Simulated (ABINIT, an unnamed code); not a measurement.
# LiH (Fm-3m): one start, several treatments of the self-energy, part 2 of 2

Wanted: the gap of LiH (Fm-3m) under several approximations.

ABINIT 10.8.3.22 (patched build); PBE and many-body steps on it, plane waves. Known limits of the many-body steps: not at the basis limit.

So far. Step 5 (G0W0, Hybertsen-Louie plasmon pole): Against G0W0 in ABINIT (6×6×6 mesh, 46 bands, screening to 141.5 eV, Godby-Needs plasmon pole), the gap moves by −0.075 eV. Step 6 (G0W0, Engel-Farid plasmon pole): Against G0W0 in ABINIT (6×6×6 mesh, 46 bands, screening to 141.5 eV, Godby-Needs plasmon pole), the gap moves by +0.020 eV.

The database entry behind the starting cell differs from later determinations by our own check (the deuteride, about 0.2 % short), so it need not match the best structure at ambient conditions.

### 7. One-shot COHSEX

This step: one-shot COHSEX on PBE, plane waves, norm-conserving pseudopotentials.

Contents of run.abi:

```
acell 3*1.0 Angstrom
rprim 
  0.000000000000 2.036750000000 2.036750000000
  2.036750000000 -0.000000000000 2.036750000000
  2.036750000000 2.036750000000 -0.000000000000
ntypat 2
znucl 3 1
natom 2
typat 1 2
xred 
  0.000000000000 0.000000000000 0.000000000000
  0.500000000000 0.500000000000 0.500000000000
pp_dirpath "pseudos"
pseudos "Li.upf, H.upf"
ecut 33
ngkpt 6 6 6
nshiftk 1
shiftk 0 0 0
kptopt 1
chksymbreak 0
istwfk *1
occopt 1
irdwfk 1
optdriver 4
nband 46
gwcalctyp 7
ecutsigx 33
symsigma 1
nkptgw 2
kptgw 
  0.5000000000 0.5000000000 0.0000000000
  0.0000000000 0.0000000000 0.0000000000
bdgw 
  1 5
  1 6
ecuteps 5.2
irdscr 1
indata_prefix "in"
outdata_prefix "out"
tmpdata_prefix "tmp"
```

Started as:

```console
$ abinit run.abi > log
```

Numbers of over 12 decimals in the logs are rounded to 6 here.

The log of the run:

```text
.Version 10.8.3.22 of ABINIT. v10.8.2 released Aug 2026.

 Symmetries : space group Fm -3 m (#225); Bravais cF (face-center cubic)
[... echo of the input left out ...]
== DATASET  1 ==================================================================
-   mpi_nproc: 1, omp_nthreads: -1 (-1 if OMP is not activated)

--- !DatasetInfo
iteration_state: {dtset: 1, }
dimensions: {natom: 2, nkpt: 16, mband: 46, nsppol: 1, nspinor: 1, nspden: 1, mpw: 1056, }
cutoff_energies: {ecut:  33.0, pawecutdg:  -1.0, }
[...]
Band     E0 <VxcDFT>   SigX SigC(E0)      Z dSigC/dE  Sig(E)    E-E0       E
[...]
5  17.057  -8.963  -2.437  -6.034   1.000   0.000  -8.472   0.492  17.548
        6  17.057  -8.963  -2.437  -6.034   1.000   0.000  -8.472   0.492  17.548

== END DATASET(S) ==============================================================
================================================================================

 -outvars: echo values of variables after computation  --------
           etotal      0.0000000000E+00
            nband          46
             nkpt          16
          spgroup         225
 [... the other variables as echoed above ...]

 Calculation completed.
```

Numbers from this step:

```yaml
quasiparticle_gap_on_the_points_computed: 5.909 eV
starting_gap_on_the_mesh: 3.022 eV
k_of_the_valence_top: 0.5, 0.5, 0
k_of_the_conduction_bottom: 0.5, 0.5, 0
least_direct_quasiparticle_gap_on_the_computed_points: 5.909 eV
```

Against G0W0 in ABINIT (6×6×6 mesh, 46 bands, screening to 141.5 eV, Godby-Needs plasmon pole), the gap moves by +1.060 eV.

### 8. One-shot Hartree-Fock

This step: one-shot Hartree-Fock on PBE, plane waves, norm-conserving pseudopotentials.

run.abi: that of step 7 with these lines changed.

```diff
@@ -24,4 +24,4 @@
 optdriver 4
-nband 46
-gwcalctyp 7
+nband 6
+gwcalctyp 5
 ecutsigx 33
@@ -35,4 +35,4 @@
   1 6
-ecuteps 5.2
-irdscr 1
+ixc_sigma 40
+fftgw 31
 indata_prefix "in"
```

Started as:

```console
$ abinit run.abi > log
```

The log of the run:

```text
.Version 10.8.3.22 of ABINIT. v10.8.2 released Aug 2026.

 Symmetries : space group Fm -3 m (#225); Bravais cF (face-center cubic)
[... echo of the input left out ...]
== DATASET  1 ==================================================================
-   mpi_nproc: 1, omp_nthreads: -1 (-1 if OMP is not activated)

--- !DatasetInfo
iteration_state: {dtset: 1, }
dimensions: {natom: 2, nkpt: 16, mband: 6, nsppol: 1, nspinor: 1, nspden: 1, mpw: 1056, }
cutoff_energies: {ecut:  33.0, pawecutdg:  -1.0, }
[...]
Band     E0 <VxcDFT>   SigX SigC(E0)      Z dSigC/dE  Sig(E)    E-E0       E
[...]
5  17.057  -8.963  -2.437   0.000   1.000   0.000  -2.437   6.526  23.583
        6  17.057  -8.963  -2.437   0.000   1.000   0.000  -2.437   6.526  23.583

== END DATASET(S) ==============================================================
================================================================================

 -outvars: echo values of variables after computation  --------
           etotal      0.0000000000E+00
            nband           6
             nkpt          16
          spgroup         225
 [... the other variables as echoed above ...]

 Calculation completed.
```

Numbers from this step:

| Quantity | Value |
| --- | --- |
| quasiparticle gap on the points computed | 10.31 eV |
| starting gap on the mesh | 3.022 eV |
| k of the valence top | 0.5, 0.5, 0 |
| k of the conduction bottom | 0.5, 0.5, 0 |
| least direct quasiparticle gap on the computed points | 10.31 eV |

Against G0W0 in ABINIT (6×6×6 mesh, 46 bands, screening to 141.5 eV, Godby-Needs plasmon pole), the gap moves by +5.462 eV.

### 9. Screening, 6×6×6 mesh, 46 bands, screening to 141.5 eV

This step: RPA screening on PBE, plane waves, norm-conserving pseudopotentials.

run.abi: that of step 8 with these lines changed.

```diff
@@ -23,16 +23,14 @@
 irdwfk 1
-optdriver 4
-nband 6
-gwcalctyp 5
-ecutsigx 33
-symsigma 1
-nkptgw 2
-kptgw 
-  0.5000000000 0.5000000000 0.0000000000
-  0.0000000000 0.0000000000 0.0000000000
-bdgw 
-  1 5
-  1 6
-ixc_sigma 40
-fftgw 31
+optdriver 3
+nband 46
+ecuteps 5.2
+inclvkb 2
+awtr 1
+symchi 1
+gwcalctyp 2
+nfreqre 16
+freqremax 40 eV
+nfreqim 8
+spmeth 1
+nomegasf 120
 indata_prefix "in"
```

Started as:

```console
$ abinit run.abi > log
```

The log of the run:

```text
.Version 10.8.3.22 of ABINIT. v10.8.2 released Aug 2026.

 Symmetries : space group Fm -3 m (#225); Bravais cF (face-center cubic)
[... echo of the input left out ...]
== DATASET  1 ==================================================================
-   mpi_nproc: 1, omp_nthreads: -1 (-1 if OMP is not activated)

--- !DatasetInfo
iteration_state: {dtset: 1, }
dimensions: {natom: 2, nkpt: 16, mband: 46, nsppol: 1, nspinor: 1, nspden: 1, mpw: 1056, }
cutoff_energies: {ecut:  33.0, pawecutdg:  -1.0, }
electrons: {nelect:   4.00000000E+00, charge:   0.00000000E+00, occopt:   1.00000000E+00, tsmear:   1.00000000E-02, }

 SCREENING: Calculation of the susceptibility and dielectric matrices

 Based on a program developped by R.W. Godby, V. Olevano, G. Onida, and L. Reining.
 Incorporated in ABINIT by V. Olevano, G.-M. Rignanese, and M. Torrent.
.Using double precision arithmetic ; gwpc =  8

[... cell and pseudopotentials left out ...]
--------------------------------------------------------------------------------

 ==== K-mesh for the wavefunctions ====
 Number of points in the irreducible wedge :    16
[... list of points left out ...]
 Together with 48 symmetry operations and time-reversal symmetry
 yields   216 points in the full Brillouin Zone.

 ==== Q-mesh for the screening function ====
 Number of points in the irreducible wedge :    16
[... list of points left out ...]
 Together with 48 symmetry operations and time-reversal symmetry
 yields   216 points in the full Brillouin Zone.

 setmesh: FFT mesh size selected  =    20x   20x   20
          total number of points  =         8000

 vcoul_init : cutoff-mode = AUXILIARY_FUNCTION
 q-points for optical limit:   1
     1)      0.000010    0.000020    0.000030

- screening: taking advantage of time-reversal symmetry
- Maximum band index for partially occupied states nbvw = 2
- Remaining bands to be divided among processors   nbcw = 44
- Number of bands treated by each node ~44

 Number of electrons calculated from density =    4.0000; Expected =    4.0000
 average of density, n =  0.035077
 r_s =    1.8951
 omega_plasma =   18.0662 [eV]

 calculating chi0 at frequencies [eV] :
  1    0.000000E+00    0.000000E+00
  2    2.666667E+00    0.000000E+00
  3    5.333333E+00    0.000000E+00
[...]
23    0.000000E+00    4.601135E+01
 24    0.000000E+00    6.478448E+01

--------------------------------------------------------------------------------
  q-point number  1        q = ( 0.000000, 0.000000, 0.000000) [r.l.u.]
--------------------------------------------------------------------------------
[... chi0 elements left out ...]
  [... further frequencies ...]

 No. of calculated frequencies >  15, stop printing
 For q-point:  0.000010 0.000020 0.000030
  dielectric constant =   4.2441
  dielectric constant without local fields =   4.6578

  Average fulfillment of the sum rule on Im[epsilon] for q-point    1 :     80.80  [%]
[... wings left out ...]
  q-point number  2        q = ( 0.166667, 0.000000, 0.000000) [r.l.u.]
--------------------------------------------------------------------------------
[... chi0 elements left out ...]
  [... further frequencies ...]

 No. of calculated frequencies >  15, stop printing
  Average fulfillment of the sum rule on Im[epsilon] for q-point    2 :     92.13  [%]

 [... 14 further q-points ...]
```

This step gave:

```
ε∞ with local fields, on this mesh, along the program's q direction : 4.244
the same without local fields                                       : 4.658
plasma frequency                                                    : 18.07 eV
plane waves in the screening matrix                                 : 59
```

### 10. G0W0, contour deformation

This step: G0W0 on PBE, plane waves, norm-conserving pseudopotentials.

run.abi: that of step 9 with these lines changed.

```diff
@@ -23,14 +23,16 @@
 irdwfk 1
-optdriver 3
+optdriver 4
 nband 46
+gwcalctyp 2
+ecutsigx 33
+symsigma 1
+nkptgw 2
+kptgw 
+  0.5000000000 0.5000000000 0.0000000000
+  0.0000000000 0.0000000000 0.0000000000
+bdgw 
+  1 5
+  1 6
 ecuteps 5.2
-inclvkb 2
-awtr 1
-symchi 1
-gwcalctyp 2
-nfreqre 16
-freqremax 40 eV
-nfreqim 8
-spmeth 1
-nomegasf 120
+irdscr 1
 indata_prefix "in"
```

Started as:

```console
$ abinit run.abi > log
```

The log of the run:

```text
.Version 10.8.3.22 of ABINIT. v10.8.2 released Aug 2026.

 Symmetries : space group Fm -3 m (#225); Bravais cF (face-center cubic)
[... echo of the input left out ...]
== DATASET  1 ==================================================================
-   mpi_nproc: 1, omp_nthreads: -1 (-1 if OMP is not activated)

--- !DatasetInfo
iteration_state: {dtset: 1, }
dimensions: {natom: 2, nkpt: 16, mband: 46, nsppol: 1, nspinor: 1, nspden: 1, mpw: 1056, }
cutoff_energies: {ecut:  33.0, pawecutdg:  -1.0, }
[...]
Band     E0 <VxcDFT>   SigX SigC(E0)      Z dSigC/dE  Sig(E)    E-E0       E
[...]
6  17.057  -8.963  -2.437  -5.320   0.731  -0.367  -8.081   0.882  17.939
        6   0.000   0.000   0.000  -0.407   0.000   0.000  -0.298  -0.298  -0.298

== END DATASET(S) ==============================================================
================================================================================

 -outvars: echo values of variables after computation  --------
           etotal      0.0000000000E+00
            nband          46
             nkpt          16
          spgroup         225
 [... the other variables as echoed above ...]

 Calculation completed.
```

Numbers from this step:

- G0W0 gap on the points computed: 4.799 eV
- starting gap on the mesh: 3.022 eV
- k of the valence top: 0.5, 0.5, 0
- k of the conduction bottom: 0.5, 0.5, 0
- least direct G0W0 gap on the computed points: 4.799 eV

Against G0W0 in ABINIT (6×6×6 mesh, 46 bands, screening to 141.5 eV, Godby-Needs plasmon pole), the gap moves by −0.050 eV.

### 11. Side by side

```tsv
run	mesh	bands	screening cutoff (eV)	DFT gap (eV)	gap on the mesh (eV)	direct (eV)	ε∞ used
G0W0, Godby-Needs plasmon pole	6×6×6	46	141.5	3.022	4.849	4.849	4.18
G0W0, Hybertsen-Louie plasmon pole	6×6×6	46	141.5	3.022	4.774	4.774	4.18
G0W0, Engel-Farid plasmon pole	6×6×6	46	141.5	3.022	4.869	4.869	4.18
one-shot COHSEX	6×6×6	46	141.5	3.022	5.909	5.909	4.18
one-shot Hartree-Fock	6×6×6	-	-	3.022	10.311	10.311	-
G0W0, contour deformation	6×6×6	46	141.5	3.022	4.799	4.799	4.24
```

### 12. Outcome

| Property | Result |
| --- | --- |
| G0W0, Godby-Needs plasmon pole | 4.849 eV |
| G0W0, Hybertsen-Louie plasmon pole | 4.774 eV |
| G0W0, Engel-Farid plasmon pole | 4.869 eV |
| one-shot COHSEX | 5.909 eV |
| one-shot Hartree-Fock | 10.311 eV |
| G0W0, contour deformation | 4.799 eV |
| known limits | not at the basis limit |

What this shows: G0W0, Hybertsen-Louie plasmon pole: −0.075 eV against G0W0, Godby-Needs plasmon pole. G0W0, Engel-Farid plasmon pole: +0.020 eV against G0W0, Godby-Needs plasmon pole. One-shot COHSEX: +1.060 eV against G0W0, Godby-Needs plasmon pole. One-shot Hartree-Fock: +5.462 eV against G0W0, Godby-Needs plasmon pole. G0W0, contour deformation: −0.050 eV against G0W0, Godby-Needs plasmon pole. Bare exchange alone opens the gap to 10.31 eV; against G0W0, correlation takes back 5.46 eV. Static COHSEX lies above G0W0: it lacks the factor Z and overstates the Coulomb hole of the filled states. Bands and cutoff are finite, so the gap is not at the basis limit. The miss can reach some tenths of an eV and take either sign; the mesh is an error of its own. In the G0W0 runs levels were corrected at 2 k points alone, so a gap called «on the mesh» is the least over those, and an edge elsewhere would be missed.

[Paths, hosts, dates, memory and timing lines, banners, echoed tables and standing remarks are left out of the program output.]

[Logs are printed without paths, hosts, clocks, repeated set-up lines and the standing remarks that a program may print on its own settings, such as how far it seeks lower states.]

[Runs of the session that timed out or met a known fault of the program may be left out.]

[Hosts, paths, dates, database ids (printed as entryN), source tags and the programs' standing remarks are cut or masked in the printed files.]

[G0W0 gaps are taken among the corrected bands and points alone; a level outside them can change the order at an edge.]

[Where the unnamed code stands beside ABINIT at settings called matched, ABINIT's density can come from a denser mesh and the files from another edition; pairs whose starting gaps differed by over 0.03 eV were left out, so agreement reads better than it is.]
